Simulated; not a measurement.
# Cu_Zn-H in ZnSe (F-43m), charge 0

How does the lattice of ZnSe (F-43m) respond to Cu_Zn-H at charge 0, and which states lie at the filling edge? The model is a cell of 64 host atoms with 1 Cu put on a site of the host and 1 H added.

Program: an electronic-structure code. Level of theory: plane-wave PAW DFT, r2SCAN; relaxation and single points of a defect supercell. Results are calculated unless marked as measured.

## Step 1: The structure

The cell holds 65 atoms: 31 Zn, 32 Se, 1 Cu and 1 H. Its edges and angles: a = 11.330 Å, b = 11.330 Å, c = 11.330 Å, α = 90.0°, β = 90.0°, γ = 90.0°. It derives from ZnSe (space group F-43m). Nearest the centre at fractional (0.500, 0.500, 0.500): Cu57 at 0.00 Å, Se8 at 2.45 Å, Se46 at 2.45 Å, Se31 at 2.45 Å, Se53 at 2.45 Å, H65 at 3.94 Å, Zn19 at 4.01 Å, Zn27 at 4.01 Å.

Structure file:

```xyz
65
Lattice="11.3301 0.0000 0.0000 0.0000 0.0000 -11.3301 0.0000 11.3301 0.0000" Properties=species:S:1:pos:R:3 pbc="T T T"
Zn    0.0000    0.0000    0.0000
Zn    0.0000    2.8325   -2.8325
Zn    2.8325    2.8325    0.0000
Zn    2.8325    0.0000   -2.8325
Se    1.4163    4.2488   -1.4163
Se    1.4163    1.4163   -4.2488
Se    4.2488    1.4163   -1.4163
Se    4.2488    4.2488   -4.2488
Zn    0.0000    5.6651    0.0000
Zn    0.0000    8.4976   -2.8325
Zn    2.8325    8.4976    0.0000
Zn    2.8325    5.6651   -2.8325
Se    1.4163    9.9138   -1.4163
Se    1.4163    7.0813   -4.2488
Se    4.2488    7.0813   -1.4163
Se    4.2488    9.9138   -4.2488
Zn    0.0000    0.0000   -5.6651
Zn    0.0000    2.8325   -8.4976
Zn    2.8325    2.8325   -5.6651
Zn    2.8325    0.0000   -8.4976
Se    1.4163    4.2488   -7.0813
Se    1.4163    1.4163   -9.9138
Se    4.2488    1.4163   -7.0813
Se    4.2488    4.2488   -9.9138
Zn    0.0000    5.6651   -5.6651
Zn    0.0000    8.4976   -8.4976
Zn    2.8325    8.4976   -5.6651
Zn    2.8325    5.6651   -8.4976
Se    1.4163    9.9138   -7.0813
Se    1.4163    7.0813   -9.9138
Se    4.2488    7.0813   -7.0813
Se    4.2488    9.9138   -9.9138
Zn    5.6651    0.0000    0.0000
Zn    5.6651    2.8325   -2.8325
Zn    8.4976    2.8325    0.0000
Zn    8.4976    0.0000   -2.8325
Se    7.0813    4.2488   -1.4163
Se    7.0813    1.4163   -4.2488
Se    9.9138    1.4163   -1.4163
Se    9.9138    4.2488   -4.2488
Zn    5.6651    5.6651    0.0000
Zn    5.6651    8.4976   -2.8325
Zn    8.4976    8.4976    0.0000
Zn    8.4976    5.6651   -2.8325
Se    7.0813    9.9138   -1.4163
Se    7.0813    7.0813   -4.2488
Se    9.9138    7.0813   -1.4163
Se    9.9138    9.9138   -4.2488
Zn    5.6651    0.0000   -5.6651
Zn    5.6651    2.8325   -8.4976
Zn    8.4976    2.8325   -5.6651
Zn    8.4976    0.0000   -8.4976
Se    7.0813    4.2488   -7.0813
Se    7.0813    1.4163   -9.9138
Se    9.9138    1.4163   -7.0813
Se    9.9138    4.2488   -9.9138
Cu    5.6651    5.6651   -5.6651
Zn    5.6651    8.4976   -8.4976
Zn    8.4976    8.4976   -5.6651
Zn    8.4976    5.6651   -8.4976
Se    7.0813    9.9138   -7.0813
Se    7.0813    7.0813   -9.9138
Se    9.9138    7.0813   -7.0813
Se    9.9138    9.9138   -9.9138
H     3.3895    3.3895   -3.3895
```

Screening for the image-charge correction: ε∞ = 7.35, ε0 = 9.84, computed on the host (DFPT, PBEsol, on the LDA cell), and a cell off the functional's own equilibrium shifts the ionic part.

The cell's shortest repeat is 11.3 Å.

## Step 2: Relaxation, r2SCAN

Random displacements of about 0.05 Å break the site symmetry at the start, so that the relaxation can reach a distorted minimum if there is one. Forces are taken at the zone centre alone.

q0.relax_smeared/input.yaml

```yaml
crystal:
  lattice:
    - [5.66505498, 0.0, 0.0]
    - [0.0, 0.0, -5.66505498]
    - [0.0, 5.66505498, 0.0]
  atoms:
    - { symbol: Zn, position: [0.0, 0.0, 0.0] }
    - { symbol: Zn, position: [0.0, 0.5, 0.5] }
    - { symbol: Zn, position: [0.5, 0.0, 0.5] }
    - { symbol: Zn, position: [0.5, 0.5, 0.0] }
    - { symbol: Se, position: [0.25, 0.25, 0.75] }
    - { symbol: Se, position: [0.25, 0.75, 0.25] }
    - { symbol: Se, position: [0.75, 0.25, 0.25] }
    - { symbol: Se, position: [0.75, 0.75, 0.75] }
  supercell: [2, 2, 2]
  defects:
    - { substitution: { at: 56, symbol: Cu } }
    - { interstitial: { symbol: H, position: [0.299159, 0.299159, 0.299159] } }
basis:
  ecutwfc: 500
  xc_grid: 2
hamiltonian:
  xc: r2scan
kpoints:
  mp_grid: { grid: [1, 1, 1] }
scf:
  occupations: { method: fermi_dirac, width: 0.01 }
  max_iter: 100
output:
  forces: true
  charged_corrections:
    epsilon: 7.35
    static_epsilon: 9.84
    defect_position: [0.5, 0.5, 0.5]
relax:
  f_tol: 0.01
  max_steps: 80
  random_displacement: { amplitude: 0.05, seed: 5993 }
checkpoint:
  write: "../q0.relax_smeared.run"
  compress: false
  write_wavefunctions: true
  write_every: 100000
```

The run is started by

```bash
$ dft run input.yaml --threads 4 --pin off --max-ram 14131MiB --backend cpu --events-out ev --progress --plain --runs-dir out
```

Numbers of over 12 decimals in the logs are rounded to 6 here.

Output:

```text
[... repeated set-up lines and file paths are left out, and long positions are rounded to six places ...]
Engine: dft, aarch64-unknown-linux-gnu
Pseudopotentials: kind: paw
Pseudopotential: Zn, paw, valence charge 12, recommended cutoff 500 eV (meta_gga), Zn.paw
Pseudopotential: Se, paw, valence charge 16, recommended cutoff 500 eV (meta_gga), Se.paw
Pseudopotential: Cu, paw, valence charge 19, recommended cutoff 500 eV (meta_gga), Cu.paw
Pseudopotential: H, paw, valence charge 1, recommended cutoff 500 eV (meta_gga), H.paw
Functional definition: r2SCAN
  parameter k0 = 0.174
  parameter k1 = 0.065
  parameter a1 = 4.9479
  exchange = r2scan_x(k0 = k0, k1 = k1, a1 = a1)
  correlation = r2scan_c
Crystal: 65 atoms, lattice volume = 1454.462 Å³
Basis set: ecut = 500 eV, 37073 PW (Γ), exchange–correlation on 180×180×180 points (8 copies of the dense FFT grid, shifted against one another)
Bands: 543, of which v1, the nominal top of the filled ones, is band 452 counted from 1 (451 counted from 0)
Symmetry: 1 space group operations
k-points: 1
Non-local potential: Zn, projectors of the file, l = 0: 2, l = 1: 2, l = 2: 3, l = 3: 1
Non-local potential: Se, projectors of the file, l = 0: 2, l = 1: 2, l = 2: 3, l = 3: 1
Non-local potential: Cu, projectors of the file, l = 0: 3, l = 1: 2, l = 2: 3, l = 3: 1
Non-local potential: H, projectors of the file, l = 0: 2, l = 1: 1
PAW form: soft (Blöchl's): semilocal exchange-correlation on the pseudo side does not see the compensation charge
PAW frozen core: Zn, regenerated for the run's functional (the file was generated under x = pbe(κ = 0.804, μ = 0.219515), c = pbe(β = 0.066725))
PAW frozen core: Se, regenerated for the run's functional (the file was generated under x = pbe(κ = 0.804, μ = 0.219515), c = pbe(β = 0.066725))
PAW frozen core: Cu, regenerated for the run's functional (the file was generated under x = pbe(κ = 0.804, μ = 0.219515), c = pbe(β = 0.066725))
PAW one-centre angular grid: Zn, 590 points (default); XC on 261 of its mesh's 2673 points in the sphere
PAW one-centre angular grid: Se, 590 points (default); XC on 160 Gauss nodes
PAW one-centre angular grid: Cu, 590 points (default); XC on 160 Gauss nodes
PAW one-centre angular grid: H, 302 points (default); XC on 160 Gauss nodes
Initial density: superposition of atomic densities (neutral atoms: chi_scale 0, normalization atom), corrected by the library's trained network
Initial wavefunctions: pseudopotential atomic-orbital guess
Functional: x = r2scan, c = r2scan; τ floored in thin density (d = 2e-4 eV/Å³)
SCF iter   1: F=—  HF=-285092.135108 eV  |F-HF|=—  |Δ(HF+E_count)|=         —  Δρ=1.52e-2  dr2=1.66e0  dr2_τ=2.09e-1  ethr=1.77e-3  ⟨swp⟩=5.0  Hψ=1789  notcnv=0  defer=34
preconditioner: auto → Resta (q_TF=auto, 2.520 Å⁻¹)  ε∞=5.0  [insulator: Δε(μ)=1.607 eV  Ē_g=11.733 eV  σ=0.010 eV  W_gap=1.00  n_scr=388 (ndim 8)  ℏωp=23.4 eV  f_vac=0.117  D(μ)=0.00/eV (n_scr^D=0)  ε∞_Penn≈5.0]
SCF iter   2: F=—  HF=-285092.081340 eV  |F-HF|=—  |Δ(HF+E_count)|=   5.38e-2  Δρ=4.32e-3  dr2=2.19e-1  dr2_τ=7.82e-3  ethr=1.83e-4  ⟨swp⟩=3.0  Hψ=1087  notcnv=0  defer=82
SCF iter   3: F=—  HF=-285092.035234 eV  |F-HF|=—  |Δ(HF+E_count)|=   4.61e-2  Δρ=4.69e-3  dr2=2.01e-1  dr2_τ=9.41e-4  ethr=2.42e-5  ⟨swp⟩=3.0  Hψ=923  notcnv=0  defer=82
SCF iter   4: F=—  HF=-285092.029771 eV  |F-HF|=—  |Δ(HF+E_count)|=   5.46e-3  Δρ=3.36e-3  dr2=9.24e-2  dr2_τ=6.30e-4  ethr=2.22e-5  ⟨swp⟩=3.0  Hψ=1087  notcnv=0  defer=82
SCF iter   5: F=—  HF=-285092.007361 eV  |F-HF|=—  |Δ(HF+E_count)|=   2.24e-2  Δρ=7.59e-4  dr2=6.00e-3  dr2_τ=7.73e-5  ethr=1.02e-5  ⟨swp⟩=2.0  Hψ=922  notcnv=0  defer=82
SCF iter   6: F=—  HF=-285092.007811 eV  |F-HF|=—  |Δ(HF+E_count)|=   4.49e-4  Δρ=2.52e-4  dr2=7.90e-4  dr2_τ=1.13e-5  ethr=6.64e-7  ⟨swp⟩=2.0  Hψ=1086  notcnv=0  defer=82
SCF iter   7: F=—  HF=-285092.009573 eV  |F-HF|=—  |Δ(HF+E_count)|=   1.76e-3  Δρ=6.17e-5  dr2=4.90e-5  dr2_τ=3.13e-7  ethr=8.74e-8  ⟨swp⟩=2.0  Hψ=915  notcnv=0  defer=82
SCF iter   8: F=—  HF=-285092.009593 eV  |F-HF|=—  |Δ(HF+E_count)|=   1.97e-5  Δρ=4.69e-5  dr2=2.15e-5  dr2_τ=1.70e-7  ethr=5.42e-9  ⟨swp⟩=2.0  Hψ=913  notcnv=0  defer=82
SCF iter   9: F=-285092.009585 eV  HF=-285092.009585 eV  |F-HF|=1.83e-7  |Δ(HF+E_count)|=   7.97e-6  Δρ=1.10e-5  dr2=2.14e-6  dr2_τ=2.46e-8  ethr=2.77e-10  ⟨swp⟩=3.0  Hψ=2068  notcnv=0
SCF 1 converged in 9 iterations: F = -285092.009585 eV  dr2 = 2.14e-6
  greatest PAW one-centre occupation: 1.000 electrons in one spin orbital (limit 2), on the Cu atom at site 56 (counted from 0), in its partial waves of l = 0
relax step   1: F+E_penalty+E_count = -285092.00958503 eV  Δ(F+E_penalty+E_count) = +0.000e0 eV  max|allowed force component| = 1.031e0 eV/Å  Δτ_max = 0.0000 Å  (9 SCF iters, dr2 threshold 2.50e-6 eV, accepted)
[... the SCF cycles and remarks between the steps are left out from here to the last step ...]
relax step   2: F+E_penalty+E_count = -285092.91139619 eV  Δ(F+E_penalty+E_count) = -9.018e-1 eV  max|allowed force component| = 5.111e-1 eV/Å  Δτ_max = 0.1502 Å  (8 SCF iters, dr2 threshold 6.64e-5 eV, accepted)
relax step   3: F+E_penalty+E_count = -285093.09947821 eV  Δ(F+E_penalty+E_count) = -1.881e-1 eV  max|allowed force component| = 3.030e-1 eV/Å  Δτ_max = 0.1087 Å  (8 SCF iters, dr2 threshold 1.63e-5 eV, accepted)
relax step   4: F+E_penalty+E_count = -285093.19195238 eV  Δ(F+E_penalty+E_count) = -9.247e-2 eV  max|allowed force component| = 2.226e-1 eV/Å  Δτ_max = 0.1721 Å  (6 SCF iters, dr2 threshold 2.26e-5 eV, accepted)
relax step   5: F+E_penalty+E_count = -285093.24005053 eV  Δ(F+E_penalty+E_count) = -4.810e-2 eV  max|allowed force component| = 8.927e-2 eV/Å  Δτ_max = 0.2000 Å  (7 SCF iters, dr2 threshold 1.74e-5 eV, accepted)
relax step   6: F+E_penalty+E_count = -285093.24653227 eV  Δ(F+E_penalty+E_count) = -6.482e-3 eV  max|allowed force component| = 4.493e-2 eV/Å  Δτ_max = 0.0549 Å  (8 SCF iters, dr2 threshold 1.28e-6 eV, accepted)
relax step   7: F+E_penalty+E_count = -285093.24856592 eV  Δ(F+E_penalty+E_count) = -2.034e-3 eV  max|allowed force component| = 7.875e-3 eV/Å  Δτ_max = 0.0171 Å  (8 SCF iters, dr2 threshold 3.25e-7 eV, accepted)
iter 1 solved again at ethr=1.16e-11 eV; its pass at ethr=3.10e-3 eV (dr2=1.05e-7 eV) is discarded
SCF iter   1: F=—  HF=-285093.248566 eV  |F-HF|=—  |Δ(HF+E_count)|=         —  Δρ=2.30e-6  dr2=1.05e-7  dr2_τ=2.07e-9  ethr=1.16e-11  ⟨swp⟩=1.0  Hψ=1508  notcnv=0  defer=82
SCF iter   2: F=-285093.248566 eV  HF=-285093.248566 eV  |F-HF|=7.22e-9  |Δ(HF+E_count)|=   8.56e-9  Δρ=1.35e-6  dr2=4.48e-8  dr2_τ=6.58e-10  ethr=1.11e-11  ⟨swp⟩=2.0  Hψ=1810  notcnv=0
SCF 8 converged in 2 iterations: F = -285093.248566 eV  dr2 = 4.48e-8
relax step   8: F+E_penalty+E_count = -285093.24856594 eV  Δ(F+E_penalty+E_count) = -2.782e-8 eV  max|allowed force component| = 7.884e-3 eV/Å  Δτ_max = 0.0000 Å  (2 SCF iters, accepted)
NSCF: frozen V_eff on 1 k-points
the band table was solved once a step of the walk had ended and its energy, with any forces and stress, was formed, with the checks that follow a solve (1694 applications of the Hamiltonian). They found nothing against the state; [...]
iter 1 solved again at ethr=4.96e-12 eV; its pass at ethr=3.10e-3 eV (dr2=4.49e-8 eV) is discarded
SCF iter   1: F=—  HF=-285093.248566 eV  |F-HF|=—  |Δ(HF+E_count)|=         —  Δρ=1.35e-6  dr2=4.48e-8  dr2_τ=6.60e-10  ethr=4.96e-12  ⟨swp⟩=2.0  Hψ=1904  notcnv=0
SCF iter   2: F=-285093.248566 eV  HF=-285093.248566 eV  |F-HF|=3.20e-9  |Δ(HF+E_count)|=   8.96e-9  Δρ=9.79e-7  dr2=2.32e-8  dr2_τ=2.08e-10  ethr=4.96e-12  ⟨swp⟩=3.0  Hψ=1451  notcnv=0
SCF 9 converged in 2 iterations: F = -285093.248566 eV  dr2 = 2.32e-8
NSCF: frozen V_eff on 1 k-points
the band table was solved once a step of the walk had ended and its energy, with any forces and stress, was formed, with the checks that follow a solve (1356 applications of the Hamiltonian). They found nothing against the state; [...]
SCF converged after 2 iterations
Free energy (F): -285093.248566 eV
Harris-Foulkes:  -285093.248566 eV  (|F-HF|=3.20e-9)
Internal energy: -285093.248566 eV  (E = F + TS)
E sigma→0 (E₀):  -285093.248566 eV
Fermi energy:    7.691932 eV
--- Per-component energies (eV) ---
  E_band       = -13282.352382
  E_kinetic    = 8180.614775
  E_local      = -144849.911832  (includes V_loc(G=0)·N_el)
  E_nonlocal   = 526.229897
  E_hartree    = 67206.211896
  E_xc         = -7081.067534
  E_vxc        = -5181.496988  (∫ρ·V_xc dr)
  E_paw        = -120656.407682  (= ΣΔE_a)
  E_vpaw       = -6634.943319  (= ΣTr[D̂ρ^β])
  E_aug_tail   = -0.008077  (compensation charges beyond the density's cutoff)
  E_vtau       = 264.743977  (kinetic-family band-sum trace: ∫τ·v_τ [+ j·A + Jᵃ·Aᵃ] dr)
  E_ewald      = -88356.475072
  E_core_change = -62.434937  (= ΣΔE_core)
  E_smearing   = -0.000000  (= −TS)
  E_closure    = 0.000000  (closes the sum)
  Σ components = -285093.248566   (vs F -285093.248566, Δ=0.00e0)
--- Forces (eV/Å), atoms counted from 1 ---
  atom   1  Zn    -0.00086216    -0.00053330    -0.00071745
  atom   2  Zn    -0.00317852     0.00396823    -0.00248970
  [... 5 atoms left out ...]
  atom   8  Se     0.00424945    -0.00119594    -0.00788272
  [... 3 atoms left out ...]
  atom  12  Zn     0.00162845    -0.00302917    -0.00040504
  [... 6 atoms left out ...]
  atom  19  Zn     0.00300684     0.00445285     0.00490552
  [... 11 atoms left out ...]
  atom  31  Se    -0.00533068     0.00360994    -0.00264176
  [... 2 atoms left out ...]
  atom  34  Zn    -0.00319750     0.00428019    -0.00088558
  [... 9 atoms left out ...]
  atom  44  Zn    -0.00537635     0.00204263    -0.00464765
  [... 1 atom left out ...]
  atom  46  Se     0.00284070     0.00292939     0.00364515
  [... 6 atoms left out ...]
  atom  53  Se     0.00423997    -0.00533109    -0.00424803
  [... 3 atoms left out ...]
  atom  57  Cu    -0.00302417    -0.00316820     0.00285488
  [... 7 atoms left out ...]
  atom  65  H     -0.00169803    -0.00171952     0.00133475
  max |Σ_I F_I| component: 2.09e-4 eV/Å
--- Band table (eV) ---
  k-point 0: bands = ["-107.7092", "-63.6045", "-63.5495", "-63.5494", [... 535 left out ...] "14.2025", "14.3109", "14.3241", "14.3242"]
--- Relaxed structure (8 steps of the walk, 8 accepted, 0 SCFs on fresh bases) ---
  F+E_penalty+E_count = -285093.24856594 eV   max|allowed force component| = 7.884e-3 eV/Å
  atoms:
    - { symbol: Zn, position: [5.11785273209404e-5, 0.000137, 0.000183] }
    - { symbol: Zn, position: [-1.901579093309873e-6, 0.250950, 0.250965] }
    [... 5 atoms left out ...]
    - { symbol: Se, position: [0.361533, 0.361606, 0.361749] }
    [... 3 atoms left out ...]
    - { symbol: Zn, position: [0.243151, 0.243262, 0.512867] }
    [... 6 atoms left out ...]
    - { symbol: Zn, position: [0.243095, 0.512773, 0.243216] }
    [... 11 atoms left out ...]
    - { symbol: Se, position: [0.372979, 0.624217, 0.624246] }
    [... 2 atoms left out ...]
    - { symbol: Zn, position: [0.512662, 0.243235, 0.243241] }
    [... 9 atoms left out ...]
    - { symbol: Zn, position: [0.751356, 0.251695, 0.502533] }
    [... 1 atom left out ...]
    - { symbol: Se, position: [0.624121, 0.373067, 0.624278] }
    [... 6 atoms left out ...]
    - { symbol: Se, position: [0.624050, 0.624154, 0.373164] }
    [... 3 atoms left out ...]
    - { symbol: Cu, position: [0.529313, 0.529387, 0.529535] }
    [... 7 atoms left out ...]
    - { symbol: H, position: [0.286682, 0.286757, 0.286878] }
```

Wall time 6 min (4 threads of Arm Neoverse V1, shared host); peak memory 3.5 GiB.

The steps of the relaxation:

| step | energy less that of the first step (eV) | largest force component (eV/Å) |
| --- | --- | --- |
| 1 | 0.0000 | 1.0310 |
| 2 | -0.9018 | 0.5111 |
| 3 | -1.0899 | 0.3030 |
| 4 | -1.1824 | 0.2226 |
| 5 | -1.2305 | 0.0893 |
| 6 | -1.2369 | 0.0449 |
| 7 | -1.2390 | 0.0079 |
| 8 | -1.2390 | 0.0079 |

The atoms that moved most (Å, from the sites as typed, ahead of the random displacement, the mean shift of all atoms taken out):

```csv
atom,dx,dy,dz,length
Cu57,0.331,0.332,-0.331,0.574
Se8,-0.154,-0.153,0.154,0.266
H65,-0.142,-0.142,0.143,0.247
Zn19,-0.079,-0.080,-0.142,0.181
Zn12,-0.079,0.143,0.079,0.181
Zn34,0.142,-0.079,0.079,0.181
Zn60,-0.026,-0.030,0.026,0.048
Zn58,-0.030,-0.026,0.026,0.047
```

The largest force component ends at 0.0079 eV/Å, within the tolerance of 0.01 eV/Å. The energy fell by 1.24 eV, counted from the randomly displaced start.

The atoms nearest to the centre after the run:

```
atom  distance (Å)
Cu57         0.577
Se53         2.453
Se46         2.455
Se31         2.456
 Se8         2.715
Zn60         3.972
Zn59         3.972
Zn58         3.973
Zn51         4.003
Zn44         4.003
Zn50         4.003
Zn42         4.005
Zn28         4.005
Zn27         4.006
```

Neighbours of the added atoms: H65: Se8 1.47, Zn12 2.65, Zn34 2.65 Å.

[end of part 1 of 2]

[Logs are printed without paths, hosts, clocks, repeated set-up lines and the standing remarks that a program may print on its own settings, such as how far it seeks lower states.]

[Hosts, paths, dates, database ids (printed as entryN), source tags and the programs' standing remarks are cut or masked in the printed files.]

[A defect's name tells the site on which it was built; relaxed atoms can leave that site.]

[For some hosts the program warned that the k-mesh of the response run may be too coarse for force constants and the static dielectric constant; such warnings are not shown here.]
